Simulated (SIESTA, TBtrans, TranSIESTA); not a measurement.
# Transport through point contact of two Pd(111) tips, apexes (Pd and Pd) 2.79 Å apart as built, 3 x 3 cell (relaxed at zero bias, lead layers held), part 4 of 4

The experiment to be met: low-temperature conductance histograms of Rh, Pd, Ir and Pt show a single peak, centred between 1.5 and 2.5 G0, taken as a one-atom contact (Quantum properties of atomic-sized conductors (review, 2002), arXiv cond-mat/0208239). A study of how the conductance of point contact of two Pd(111) tips, apexes (Pd and Pd) 2.79 Å apart as built, 3 x 3 cell (relaxed at zero bias, lead layers held) changes with the level of theory. The current runs along the third cell vector; the first and last atoms are layers of the leads.

SIESTA 5.4.2, TBtrans 5.4.2 and TranSIESTA 5.4.2; PBE, numerical atomic orbitals (SZP), PseudoDojo norm-conserving files converted to PSML; other levels are named step by step (the session's first sound run).

So far, conductance (G₀): step 5 (transmission at zero bias, case PBE, SZP, periodic) 1.72; step 7 (case basis SZ) 1.97; step 9 (case basis DZP) 1.97; step 11 (LDA PseudoDojo norm-conserving, case functional LDA) 1.78; step 12 (case transverse k mesh 1×1) 1.58.

In doubt: a PseudoDojo file used here is known to give poor structures and forces (steps 13, 14), which bears on pressures, cells, forces and phonons.

### 13. The junction at zero bias

This step: PBE, numerical atomic orbitals (SZP), PseudoDojo norm-conserving files converted to PSML; open system by non-equilibrium Green functions (TranSIESTA 5.4.2).

Changed here: open boundaries. A periodic run needs no contour and no self-energies in its cycle; at zero bias it agrees with the open one where the leads screen well.

DEV.fdf reads:

```
SystemLabel DEV
NumberOfAtoms 71
NumberOfSpecies 1
%block ChemicalSpeciesLabel
  1 46 Pd
%endblock ChemicalSpeciesLabel
LatticeConstant 1.0 Ang
%block LatticeVectors
  8.358002 0.000000 0.000000
  4.179001 7.238242 0.000000
  0.000000 0.000000 25.310125
%endblock LatticeVectors
AtomicCoordinatesFormat Ang
%block AtomicCoordinatesAndAtomicSpecies
  0.000000 0.000000 1.137380 1
  1.393000 2.412747 1.137380 1
  2.786001 4.825495 1.137380 1
  2.786001 0.000000 1.137380 1
  4.179001 2.412747 1.137380 1
  5.572001 4.825495 1.137380 1
  5.572001 0.000000 1.137380 1
  6.965002 2.412747 1.137380 1
  8.358002 4.825495 1.137380 1
  1.393000 0.804249 3.412140 1
  2.786001 3.216997 3.412140 1
  4.179001 5.629744 3.412140 1
  4.179001 0.804249 3.412140 1
  5.572001 3.216997 3.412140 1
  6.965002 5.629744 3.412140 1
  6.965002 0.804249 3.412140 1
  8.358002 3.216997 3.412140 1
  9.751003 5.629744 3.412140 1
  2.786001 1.608498 5.686900 1
  4.179001 4.021246 5.686900 1
  5.572001 6.433993 5.686900 1
  5.572001 1.608498 5.686900 1
  6.965002 4.021246 5.686900 1
  8.358002 6.433993 5.686900 1
  8.358002 1.608498 5.686900 1
  9.751003 4.021246 5.686900 1
  11.144003 6.433993 5.686900 1
  5.571020 4.796874 7.849037 1
  4.203999 2.427180 7.848174 1
  6.939724 2.426208 7.849036 1
  5.571826 3.216896 10.008515 1
  5.572443 3.217252 13.026926 1
  5.571764 4.798334 15.181688 1
  4.204460 2.427446 15.182041 1
  6.941361 2.426123 15.181689 1
  2.786001 1.608498 17.348464 1
  4.179001 4.021246 17.348464 1
  5.572001 6.433993 17.348464 1
  5.572001 1.608498 17.348464 1
  6.965002 4.021246 17.348464 1
  8.358002 6.433993 17.348464 1
  8.358002 1.608498 17.348464 1
  9.751003 4.021246 17.348464 1
  11.144003 6.433993 17.348464 1
  0.000000 0.000000 19.623224 1
  1.393000 2.412747 19.623224 1
  2.786001 4.825495 19.623224 1
  2.786001 0.000000 19.623224 1
  4.179001 2.412747 19.623224 1
  5.572001 4.825495 19.623224 1
  5.572001 0.000000 19.623224 1
  6.965002 2.412747 19.623224 1
  8.358002 4.825495 19.623224 1
  1.393000 0.804249 21.897985 1
  2.786001 3.216997 21.897985 1
  4.179001 5.629744 21.897985 1
  4.179001 0.804249 21.897985 1
  5.572001 3.216997 21.897985 1
  6.965002 5.629744 21.897985 1
  6.965002 0.804249 21.897985 1
  8.358002 3.216997 21.897985 1
  9.751003 5.629744 21.897985 1
  2.786001 1.608498 24.172745 1
  4.179001 4.021246 24.172745 1
  5.572001 6.433993 24.172745 1
  5.572001 1.608498 24.172745 1
  6.965002 4.021246 24.172745 1
  8.358002 6.433993 24.172745 1
  8.358002 1.608498 24.172745 1
  9.751003 4.021246 24.172745 1
  11.144003 6.433993 24.172745 1
%endblock AtomicCoordinatesAndAtomicSpecies
XC.Functional GGA
XC.Authors PBE
PAO.BasisSize SZP
PAO.EnergyShift 0.01 Ry
PAO.SplitNorm 0.15
Mesh.Cutoff 300 Ry
ElectronicTemperature 300 K
Spin non-polarized
MaxSCFIterations 200
SCF.MustConverge true
SCF.DM.Tolerance 0.002
SCF.H.Tolerance 0.03 eV
TS.SCF.DM.Tolerance 0.0001
TS.SCF.H.Tolerance 2.205e-04 Ry
SCF.Mixer.Method Pulay
SCF.Mixer.Weight 0.05
SCF.Mixer.History 10
WriteMullikenPop 1
%block kgrid.MonkhorstPack
  4 0 0 0.0
  0 4 0 0.0
  0 0 2 0.0
%endblock kgrid.MonkhorstPack
%block TS.Elecs
  Left
  Right
%endblock TS.Elecs
%block TS.Elec.Left
  HS ELEC.TSHS
  chemical-potential Left
  semi-inf-direction -A3
  electrode-position 1
  bulk false
  Eta 0.0001 eV
  Out-of-core true
  tbt.Out-of-core false
%endblock TS.Elec.Left
%block TS.Elec.Right
  HS ELEC.TSHS
  chemical-potential Right
  semi-inf-direction +A3
  electrode-position end -1
  bulk false
  Eta 0.0001 eV
  Out-of-core true
  tbt.Out-of-core false
%endblock TS.Elec.Right
%block TS.ChemPots
  Left
  Right
%endblock TS.ChemPots
%block TS.ChemPot.Left
  mu V/2
  contour.eq
    begin
      C-Left
      T-Left
    end
%endblock TS.ChemPot.Left
%block TS.Contour.C-Left
  part circle
  from -110.0 eV + V/2 to -10 kT + V/2
  points 40
  method g-legendre
%endblock TS.Contour.C-Left
%block TS.Contour.T-Left
  part tail
  from prev to inf
  points 10
  method g-fermi
%endblock TS.Contour.T-Left
%block TS.ChemPot.Right
  mu -V/2
  contour.eq
    begin
      C-Right
      T-Right
    end
%endblock TS.ChemPot.Right
%block TS.Contour.C-Right
  part circle
  from -110.0 eV - V/2 to -10 kT - V/2
  points 40
  method g-legendre
%endblock TS.Contour.C-Right
%block TS.Contour.T-Right
  part tail
  from prev to inf
  points 10
  method g-fermi
%endblock TS.Contour.T-Right
TS.Elecs.Neglect.Principal true
TS.Contours.Eq.Pole 2.5 eV
%block TS.Contours.nEq
  neq
%endblock TS.Contours.nEq
%block TS.Contour.nEq.neq
  part line
  from -|V|/2 - 5 kT to |V|/2 + 5 kT
  delta 0.02 eV
  method mid-rule
%endblock TS.Contour.nEq.neq
SaveElectrostaticPotential true
DM.UseSaveDM true
SolutionMethod transiesta
TS.Voltage 0 eV
TS.SCF.dQ.Converge false
TS.Contours.nEq.Eta 0.005 eV
```

Launch:

```console
$ OMP_NUM_THREADS=1 mpirun -n 8 siesta DEV.fdf > open.scf0.out
```

The log of the run:

```text
[...]
initatomlists: Number of atoms, orbitals, and projectors:     71   923  1278
siesta: k-grid: Number of k-points = 23
ts: Voltage                                         =    0.0000 Volts
Attempting to read DM, EDM from TSDE file... Failed...
Attempting to read DM from file... Failed...
InitMesh: MESH = 80 x 80 x 270 = 1728000
[...]
iscf     Eharris(eV)        E_KS(eV)     FreeEng(eV)     dDmax    Ef(eV) dHmax(eV)
[...]
ts-scf:   11  -261642.924359  -261644.979063  -261644.979063  0.003545 -6.412491  0.204963
ts-q:   302.415   483.227     1.491   482.753     2.169 -0.352E+01
ts-scf:   12  -261644.709248  -261644.850778  -261644.850778  0.004525 -6.412491  0.298787
ts-q:   302.660   483.375     1.498   482.903     2.159 -0.298E+01
ts-scf:   13  -261651.923421  -261648.293548  -261648.293548  0.011348 -6.412491  0.150165
ts-q:   302.873   483.545     1.502   483.035     2.151 -0.247E+01
ts-scf:   14  -261655.024185  -261651.569556  -261651.569556  0.009491 -6.412491  0.188366
[...]
Total charge                  [Q]  :   1276.62630
Excess charge                [dQ]  : -1.37370E+00
siesta:         Total = -261643.969890
siesta:         Fermi =      -6.412491
dhscf: Vacuum level (max, mean) =   -0.583038   -0.683292 eV
Job completed
```

Wall time 25 min (8 MPI ranks of Arm Neoverse N1, shared host); peak memory 2.5 GiB.

The run finished with changed settings (negf = true); it serves as a test.

The cycle met its tolerances with 1.4 electrons missing, so this case is not a sound solution and its transmission is not used. The charge balance is the check that shows it.

### 14. Transmission at zero bias

This step: PBE, numerical atomic orbitals (SZP), PseudoDojo norm-conserving files converted to PSML; open system by non-equilibrium Green functions (TBtrans 5.4.2).

TBT.fdf reads:

```
TS.Voltage 0 eV
%block TBT.k
  4 0 0 0.0
  0 4 0 0.0
  0 0 1 0.0
%endblock TBT.k
%block TBT.Contour.line
  from -1.02 eV to 1.02 eV
  delta 0.04 eV
  method mid-rule
%endblock TBT.Contour.line
TBT.T.Bulk true
TBT.DOS.Gf true
TBT.T.Eig 5
TBT.Elecs.Eta 0.0001 eV
%include DEV.fdf
```

Launch:

```console
$ OMP_NUM_THREADS=1 mpirun -n 8 tbtrans TBT.fdf > open.tbt0.out
```

The log of the run:

```text
[set-up: chosen lines alone; mixer, timer, moment and ruler lines and repeats of a warning are left out throughout]
                           *  WELCOME TO TBtrans  *
reinit: Reading from file TBT.fdf
reinit: System Label: DEV
tbt: Number of transport k-points = 10
tbt: Electronic temperature (reference)             =  300.0000 K
tbt: No applied bias
tbt:           >> Electrodes <<
tbt: >> Left
tbt:   Chemical shift                               =    0.000000 eV
tbt:   Electronic temperature                       =  300.000000 K
tbt:   Electrode self-energy imaginary Eta          =  0.1000E-03 eV
tbt: >> Right
tbt:   Chemical shift                               =    0.000000 eV
tbt:   Electronic temperature                       =  300.000000 K
tbt:   Electrode self-energy imaginary Eta          =  0.1000E-03 eV
ts:              >> TBtrans contour <<
 Left principal cell is perfect!
 Right principal cell is perfect!
Region (17): [A]-device
  [ 28 -- 44 ]
  [ 1 -- 27 ]
  [ 28 -- 32 ]
  [ 45 -- 71 ]
  [ 32 -- 44 ]
Region (2): [TRI] device region
tbt: [memory] sum of electrode and sparse: 33.677 MB
tbt: Estimated file size of DEV.TBT.nc: 1.822 MB
[...]
Currents (ensure entire Fermi function window):
Left -> Right, V [V] / I [A]:  0.00000     V /  0.00000     A
Left -> Right, V [V] / P [W]:  0.00000     V /  0.00000     W
```

Run time: 8.1 min. Hardware: 8 MPI ranks; peak memory 0.85 GiB.

The run finished with changed settings (negf = true); it serves as a test.

The cycle met its tolerances with 1.4 electrons missing, so this case is not a sound solution and its transmission is not used. The charge balance is the check that shows it.

The two runs compared:

| quantity | this run | sound run | difference |
| --- | --- | --- | --- |
| transmission at the Fermi level | 1.7942 | 1.8913 | -0.0971 |
| conductance (G₀) | 1.6357 | 1.7240 | -0.0883 |

One result that differs is the transmission at the Fermi level, 1.79 against 1.89.

### 15. Levels compared

This step: transmission of one junction over levels of basis, functional and code, with cost (SIESTA post-processed).

The levels are set side by side. They share one geometry, unless a row names other leads, so they differ by the settings that each row names.

Times from shared hosts; unsound rungs are left out. Ladder, by row:

| level | program | T at E_F, sum over listed spins | conductance (G0) | r.m.s. of T(E) from the first row | core-minutes, all zero-bias steps |
| --- | --- | --- | --- | --- | --- |
| PBE, SZP, periodic | TBtrans | 1.891 | 1.724 | 0 | 196.3 |
| basis SZ | TBtrans | 1.99 | 1.968 | 0.2021 | 98.11 |
| basis DZP | TBtrans | 2.145 | 1.974 | 0.1377 | 502.7 |
| functional LDA | TBtrans | 1.964 | 1.779 | 0.07105 | 185.4 |
| transverse k mesh 1×1 | TBtrans | 1.677 | 1.583 | 0.5208 | 135.1 |

1e-10 stands for smaller values and for energies where a level's lead has no channel. Transmission against energy, zero at the Fermi level:

| energy (eV) | PBE, SZP, periodic | basis SZ | basis DZP | functional LDA | transverse k mesh 1×1 |
| --- | --- | --- | --- | --- | --- |
| -1.000 | 1.25 | 1.35 | 1.05 | 1.22 | 2.69 |
| -0.840 | 1.14 | 1.08 | 1.01 | 1.13 | 1.05 |
| -0.720 | 1.79 | 1.70 | 1.93 | 1.64 | 1.11 |
| -0.640 | 2.42 | 2.46 | 2.40 | 2.30 | 1.37 |
| -0.560 | 2.23 | 2.25 | 1.98 | 2.37 | 2.29 |
| -0.440 | 1.06 | 0.961 | 0.968 | 1.22 | 1.08 |
| -0.280 | 1.51 | 0.911 | 1.46 | 1.53 | 0.983 |
| -0.160 | 1.88 | 1.60 | 1.93 | 1.91 | 1.06 |
| -0.080 | 2.06 | 2.19 | 2.28 | 2.08 | 1.01 |
| 0.000 | 1.89 | 1.99 | 2.14 | 1.96 | 1.68 |
| 0.160 | 0.806 | 0.892 | 0.995 | 0.834 | 1.26 |
| 0.280 | 0.777 | 0.813 | 0.890 | 0.791 | 0.631 |
| 0.440 | 0.772 | 0.769 | 0.848 | 0.772 | 0.663 |
| 0.560 | 0.765 | 0.741 | 0.832 | 0.759 | 0.750 |
| 0.720 | 0.773 | 0.720 | 0.836 | 0.773 | 0.859 |
| 0.840 | 0.797 | 0.711 | 0.850 | 0.794 | 0.925 |
| 1.000 | 0.844 | 0.783 | 0.908 | 0.849 | 0.983 |

### 16. What came out

```yaml
conductance_pbe_szp_periodic: 1.72 G₀
conductance_basis_sz: 1.97 G₀
conductance_basis_dzp: 1.97 G₀
conductance_functional_lda: 1.78 G₀
conductance_transverse_k_mesh_1x1: 1.58 G₀
largest_force_component_left_on_a_free_atom_in_the_relaxation_shown_at_its_settings: 0.0176 eV/Å
```

**Reading.** With T(E) at one k-point, a test of sampling and no level, the conductance is 1.58 G0. The conductance is 1.97 G0 by basis DZP and spans 1.72 (PBE, SZP, periodic) to 1.97 G0 (basis DZP) over the 4 levels of the ladder counted here; side tests aren't counted. So the choice hardly matters here. Against the experiment, the case PBE, SZP, periodic gives 1.72 G0, which agrees; 5 of the 5 cases fall between 1.5 and 2.5 G0. A histogram averages over many geometries, of which this is one. Among rungs that give a conductance the cost spans 98 to 503 core-minutes on shared hosts, where costs within about 30 % count as alike and the number of cycles enters too; among the ladder's rungs the cheapest within 10 % of the conductance by PBE, SZP, periodic is transverse k mesh 1×1, a match at the Fermi level that need not hold over the whole curve. The lower face lies in the electrode layer itself, so the junction's own Hamiltonian is kept there and the leads enter by their self-energies alone. In the case PBE, SZP, periodic T(E) doesn't run one way near the Fermi level; it lies from 1.2 to 2.1 within 0.08 eV. T(E) is not on one transverse mesh throughout (4×4 and 1×1), so differences between cases hold the meshes' errors too. After the relaxation the apexes stand 3.02 Å apart. Of the session's 20 records, 6 are not shown: repeated electrode runs and relaxations, cycles of the same form as earlier ones, some side tests of settings, or summaries that rest on unsound runs.

[Logs are printed without paths, hosts, clocks, repeated set-up lines and the standing remarks that a program may print on its own settings, such as how far it seeks lower states.]

[Hosts, paths, dates, database ids (printed as entryN), source tags and the programs' standing remarks are cut or masked in the printed files.]

[The hand estimate by Mott's formula is printed only where it lies within 25 % of the full integral.]
